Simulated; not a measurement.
**Formation energy and levels of the antisite O_F in LaOF (R-3m)**

Aim: at which Fermi levels does O_F in LaOF (R-3m) change its charge? The model is a cell of 36 host atoms with 1 F taken out and 1 O put in.

Calculated with an electronic-structure code; place-levels on r2SCAN runs: charge-transition levels and formation energies with image-charge correction and potential alignment at the atomic sites.

This is a report of a sequence of runs, with most program output left out.

### Step 1. The structure

The cell holds 36 atoms: 12 La, 13 O and 11 F. Its edges and angles: a = 8.097 Å, b = 12.145 Å, c = 7.135 Å, α = 73.5°, β = 73.5°, γ = 60.0°. It derives from LaOF (space group R-3m). Nearest the centre at fractional (0.565, 0.376, 0.612): O29 at 0.00 Å, La8 at 2.58 Å, La2 at 2.58 Å, La20 at 2.58 Å, La25 at 2.60 Å, F6 at 2.78 Å, F12 at 2.78 Å, F24 at 2.78 Å.

Screening for the image-charge correction: ε∞ = (3.76, 3.76, 3.45), ε0 = (16.54, 16.54, 14.88), computed on the host (DFPT, PBEsol).

The cell's shortest repeat is 7.1 Å.

### Step 2. What was run first

Levels follow from differences of total energies between charge states, each relaxed by itself.

Each atom starts 0.05 Å or so off its site in a random direction. Forces are taken at the zone centre alone. The cell holds 1 electron more than the neutral one, with a uniform background that keeps it neutral on the whole.

One state's input; the others differ in charge, spin, start and seed, and in occupations where the table says so.

Input file qm1.relax/input.yaml:

```yaml
crystal:
  lattice:
    - [-4.04841363, 7.0120581, 0.0]
    - [-12.14524089, 0.0, 0.0]
    - [-2.02420682, 1.16867635, 6.74168289]
  atoms:
    - { symbol: La, position: [0.12907696, 0.08605131, 0.22553823] }
    - { symbol: La, position: [0.37092304, 0.24728203, 0.77446177] }
    - { symbol: O, position: [0.18860874, 0.12573916, 0.86834757] }
    - { symbol: O, position: [0.31139126, 0.20759417, 0.13165243] }
    - { symbol: F, position: [0.06468558, 0.04312372, 0.61188652] }
    - { symbol: F, position: [0.43531442, 0.29020961, 0.38811348] }
    - { symbol: La, position: [0.12907696, 0.41938464, 0.22553823] }
    - { symbol: La, position: [0.37092304, 0.58061536, 0.77446177] }
    - { symbol: O, position: [0.18860874, 0.45907249, 0.86834757] }
    - { symbol: O, position: [0.31139126, 0.54092751, 0.13165243] }
    - { symbol: F, position: [0.06468558, 0.37645705, 0.61188652] }
    - { symbol: F, position: [0.43531442, 0.62354295, 0.38811348] }
    - { symbol: La, position: [0.12907696, 0.75271797, 0.22553823] }
    - { symbol: La, position: [0.37092304, 0.91394869, 0.77446177] }
    - { symbol: O, position: [0.18860874, 0.79240583, 0.86834757] }
    - { symbol: O, position: [0.31139126, 0.87426084, 0.13165243] }
    - { symbol: F, position: [0.06468558, 0.70979039, 0.61188652] }
    - { symbol: F, position: [0.43531442, 0.95687628, 0.38811348] }
    - { symbol: La, position: [0.62907696, 0.08605131, 0.22553823] }
    - { symbol: La, position: [0.87092304, 0.24728203, 0.77446177] }
    - { symbol: O, position: [0.68860874, 0.12573916, 0.86834757] }
    - { symbol: O, position: [0.81139126, 0.20759417, 0.13165243] }
    - { symbol: F, position: [0.56468558, 0.04312372, 0.61188652] }
    - { symbol: F, position: [0.93531442, 0.29020961, 0.38811348] }
    - { symbol: La, position: [0.62907696, 0.41938464, 0.22553823] }
    - { symbol: La, position: [0.87092304, 0.58061536, 0.77446177] }
    - { symbol: O, position: [0.68860874, 0.45907249, 0.86834757] }
    - { symbol: O, position: [0.81139126, 0.54092751, 0.13165243] }
    - { symbol: O, position: [0.56468558, 0.37645705, 0.61188652] }
    - { symbol: F, position: [0.93531442, 0.62354295, 0.38811348] }
    - { symbol: La, position: [0.62907696, 0.75271797, 0.22553823] }
    - { symbol: La, position: [0.87092304, 0.91394869, 0.77446177] }
    - { symbol: O, position: [0.68860874, 0.79240583, 0.86834757] }
    - { symbol: O, position: [0.81139126, 0.87426084, 0.13165243] }
    - { symbol: F, position: [0.56468558, 0.70979039, 0.61188652] }
    - { symbol: F, position: [0.93531442, 0.95687628, 0.38811348] }
  host:
    repeats: [2, 3, 1]
    atoms:
      - { symbol: La, position: [0.25815392, 0.25815392, 0.22553823] }
      - { symbol: La, position: [0.74184608, 0.74184608, 0.77446177] }
      - { symbol: O, position: [0.37721748, 0.37721748, 0.86834757] }
      - { symbol: O, position: [0.62278252, 0.62278252, 0.13165243] }
      - { symbol: F, position: [0.12937116, 0.12937116, 0.61188652] }
      - { symbol: F, position: [0.87062884, 0.87062884, 0.38811348] }
total_charge: -1
basis:
  ecutwfc: 500
  xc_grid: 2
hamiltonian:
  xc: r2scan
kpoints:
  mp_grid: { grid: [1, 1, 1] }
scf:
  occupations: { method: fixed }
  max_iter: 80
output:
  forces: true
  charged_corrections:
    epsilon: [3.76, 3.76, 3.45]
    static_epsilon: [16.54, 16.54, 14.88]
    defect_position: [0.564671, 0.376447, 0.611976]
relax:
  f_tol: 0.03
  max_steps: 80
  random_displacement: { amplitude: 0.05, seed: 7149 }
checkpoint:
  write: "../qm1.relax.run"
  compress: false
  write_wavefunctions: true
  write_every: 100000
```

On the command line:

```bash
> dft run input.yaml --threads 2 --pin off --max-ram 3768MiB --backend cpu --events-out ev --progress --plain --runs-dir out
```

Defect states can disperse in a cell of this size, so the energy is taken again at a 2×2×2 shifted mesh, on the relaxed structure.

The run of this state that the levels use, under r2SCAN:

Input file qm1.point/input.yaml:

```yaml
crystal:
  checkpoint: "../qm1.relax.run"
  host: checkpoint
total_charge: -1
basis:
  ecutwfc: 500
  xc_grid: 2
hamiltonian:
  xc: r2scan
kpoints:
  mp_grid: { grid: [2, 2, 2], shift: [0.5, 0.5, 0.5] }
scf:
  occupations: { method: fermi_dirac, width: 0.01 }
  max_iter: 80
output:
  forces: true
  eigenvalues: true
  charged_corrections:
    epsilon: [3.76, 3.76, 3.45]
    static_epsilon: [16.54, 16.54, 14.88]
    defect_position: [0.564671, 0.376447, 0.611976]
  eigenstates: { localisation: true }
  populations: true
  band_densities: [{ bands: [v1, v1] }, { bands: [c1, c1] }]
  write_density: true
  write_potential: true
  volumetric_format: npy
checkpoint:
  read: "../qm1.relax.run"
  write: "../qm1.point.run"
  compress: false
  write_wavefunctions: false
  write_every: 100000
```

Relaxations under r2SCAN at the zone centre alone; times on 2 threads of Arm Neoverse V2, shared host:

| charge | moment (μB) | occupations | outcome | steps | largest displacement against the far atoms (Å) | time |
| --- | --- | --- | --- | --- | --- | --- |
| −1 | 0 | fixed | converged | 8 | 0.16 | 76 s |
| 0 | 1 | fixed | converged | 8 | 0.17 | 4.1 min |

Single points under r2SCAN at a 2×2×2 shifted mesh; times on 2 threads of Arm Neoverse V2, shared host:

| charge | moment (μB) | occupations | outcome | time |
| --- | --- | --- | --- | --- |
| −1 | 0 | fermi-dirac | converged | 1.9 min |
| 0 | 1 | fermi-dirac | converged | 5 min |

Distances (Å) from O29 to the nearest atoms after relaxation with r2SCAN:

| charge | moment (μB) | 1. | 2. | 3. | 4. | 5. | 6. |
| --- | --- | --- | --- | --- | --- | --- | --- |
| −1 | 0 | La 2.44 | La 2.44 | La 2.46 | La 2.50 | F 2.87 | F 2.87 |
| 0 | 1 | La 2.51 | La 2.52 | La 2.60 | La 2.66 | O 2.67 | F 2.80 |

### Step 3. place-levels, r2SCAN

A charged cell interacts with its images and the background, and its potential has another zero than the host's. place-levels removes the first by a point-charge model, screened by the static dielectric constant since the ions have relaxed around the charge, and the second by comparing potentials at atoms far from the defect.

The host is a run of the defect-free crystal in the same cutoffs, grids and k-points, so that basis and sampling errors cancel in part in the differences. The host is run in a cell of 6 atoms on a matching mesh. Its band edges are searched through the zone by a band path, so the gap is smaller than, or equal to, that on the mesh. Chemical potentials are energies per atom of F (F2 molecule) and O (O2 molecule), run with the same functional and cutoff.

Input file levels.point.yaml:

```yaml
host:
  run: host.point.run
states: [qm1.point.run, q0_M1.point.run]
geometry_from:
  qm1.point.run: qm1.relax.run
  q0_M1.point.run: q0_M1.relax.run
  host.point.run: host.relax.run
chemical_potentials:
  F:
    energy: -806.855705
    dataset: <sha256 of the dataset>
  O:
    energy: -565.983079
    dataset: "<sha256 of the dataset>"
```

On the command line:

```bash
> dft place-levels levels.point.yaml -- --threads 2 --pin off --max-ram 3768MiB
```

Run time: 0.11 s. Hardware: 2 threads of Arm Neoverse V2, shared host.

Levels between the charges placed, in eV above the valence top:

|  | gap (eV) | (0/−1) |
| --- | --- | --- |
| r2SCAN | 4.66 | 0.13 |

Corrections by state:

| charge | moment (μB) | image terms and alignment (eV) | band filling (eV) | ε used | over the lowest of its charge, as the program ranks them, band filling apart (eV) |
| --- | --- | --- | --- | --- | --- |
| 0 | 1.0 | 0.000 | - | - | 0.000 |
| −1 | 0.0 | 0.098 | - | principal values (14.88, 16.54, 16.54) | 0.000 |

From the program's caveats on the states, each cut to its opening words:

- charge 0 (1 μB): its displacements don't fall off away from the defect: farther atoms stand 0.014 Å off the host's places
- charge 0 (1 μB): flagged: stability check not made
- charge −1: how wide its charge is, is not read beside other atoms or cores, and a band state would take no correction
- charge −1: its displacements don't fall off away from the defect: farther atoms stand 0.034 Å off the host's places

Chemical potentials of the elements' reference phases, run alike. Formation energy by charge state (elemental references; gap 4.66 eV):

```
charge  at valence top (eV)  at conduction bottom (eV)  correction included (eV)
     0                 4.07                       4.07                      0.00
    −1                 4.21                      -0.46                      0.10
```

(Fermi level (eV), lowest formation energy (eV)): (0.00, 4.07), (0.42, 3.78), (0.85, 3.36), (1.27, 2.94), (1.69, 2.51), (2.12, 2.09), (2.55, 1.66), (2.97, 1.24), (3.39, 0.81), (3.82, 0.39), (4.24, -0.03), (4.66, -0.46)

The lowest state changes at 0.13 eV (0/−1) above the valence top. The formation energy turns negative for some Fermi levels (elemental references), which would push the Fermi level away from there.

### Step 4. Effect of the sampling

The relaxations' own energies give the levels at their sampling, for comparison.

levels.relax_mesh.yaml is levels.point.yaml with these lines changed:

```diff
-  run: host.point.run
-states: [qm1.point.run, q0_M1.point.run]
-geometry_from:
-  qm1.point.run: qm1.relax.run
-  q0_M1.point.run: q0_M1.relax.run
-  host.point.run: host.relax.run
+  run: host.relax.run
+states: [qm1.relax.run, q0_M1.relax.run]
```

On the command line:

```bash
> dft place-levels levels.relax_mesh.yaml -- --threads 2 --pin off --max-ram 3768MiB
```

Run time: 0.06 s. Hardware: 2 threads of Arm Neoverse V2, shared host.

Levels between neighbouring charges, in eV above the valence top:

```csv
,gap (eV),(0/−1)
the zone centre alone,4.64,0.23
a 2×2×2 shifted mesh,4.66,0.13
```

Going from the zone centre alone to a 2×2×2 shifted mesh moves the levels that carry no band-filling term by up to 0.10 eV and formation energies against the elements by up to 0.12 eV.

### Step 5. What a wrong or other choice does

The levels are placed again with one choice changed, to see how much they rest on it.

levels.try0.yaml is levels.point.yaml with these lines changed:

```diff
+epsilon: 4.86
+static_epsilon: 21.24
```

On the command line:

```bash
> dft place-levels levels.try0.yaml -- --threads 2 --pin off --max-ram 3768MiB
```

Wall time 0.11 s (2 threads of Arm Neoverse V2, shared host).

The change: single dielectric constants in place of the tensors, a third over their means.

Levels in eV above the valence top; the changed ones are not the defect's:

|  | gap (eV) | (0/−1) |
| --- | --- | --- |
| changed | 4.66 | 0.11 |
| as set up | 4.66 | 0.13 |

The largest shift is 0.03 eV.

### Step 6. Results

```
gap of the host                                                             : 4.66 eV (r2SCAN)
level (0/minus 1)                                                           : 0.13 eV above the valence top
lowest of the charges placed, just above the valence top (0.02 eV)          : 0
lowest of the charges placed, just below the conduction bottom (0.02 eV)    : −1
lowest formation energy at mid-gap of the charges run, elemental references : 1.88 eV
```

Of the charges placed (−1 and 0), the lowest changes at 0.13 eV (0/−1) above the valence top, in a gap of 4.66 eV. (0/−1) lies 0.13 eV from a band edge, less than the doubt on such levels. Charges above 0 and below −1 were not placed, so these runs say nothing of levels that involve them. States placed: 0 at 1 μB; −1 at 0 μB. Other spin states or structures, where not listed, weren't placed. Going from the zone centre alone to a 2×2×2 shifted mesh moves the levels that carry no band-filling term by up to 0.10 eV and formation energies against the elements by up to 0.12 eV. Limits: the images are only 7.1 Å apart; r2SCAN makes the gap too small and tends to spread out bound carriers; where a gas molecule sets a chemical potential or the host's formation energy, its binding is uncorrected; spin–orbit coupling, which can matter with heavy atoms, is left out; force components of up to 0.23 eV/Å remain in a run at the final settings.

[Logs are printed without paths, hosts, clocks, repeated set-up lines and the standing remarks that a program may print on its own settings, such as how far it seeks lower states.]

[Hosts, paths, dates, database ids (printed as entryN), source tags and the programs' standing remarks are cut or masked in the printed files.]

[Where a table of states has a column of steps, it counts the stored structures, which are thinned; the runs took as many ionic steps or more.]

[A defect's name tells the site on which it was built; relaxed atoms can leave that site.]

[For some hosts the program warned that the k-mesh of the response run may be too coarse for force constants and the static dielectric constant; such warnings are not shown here.]
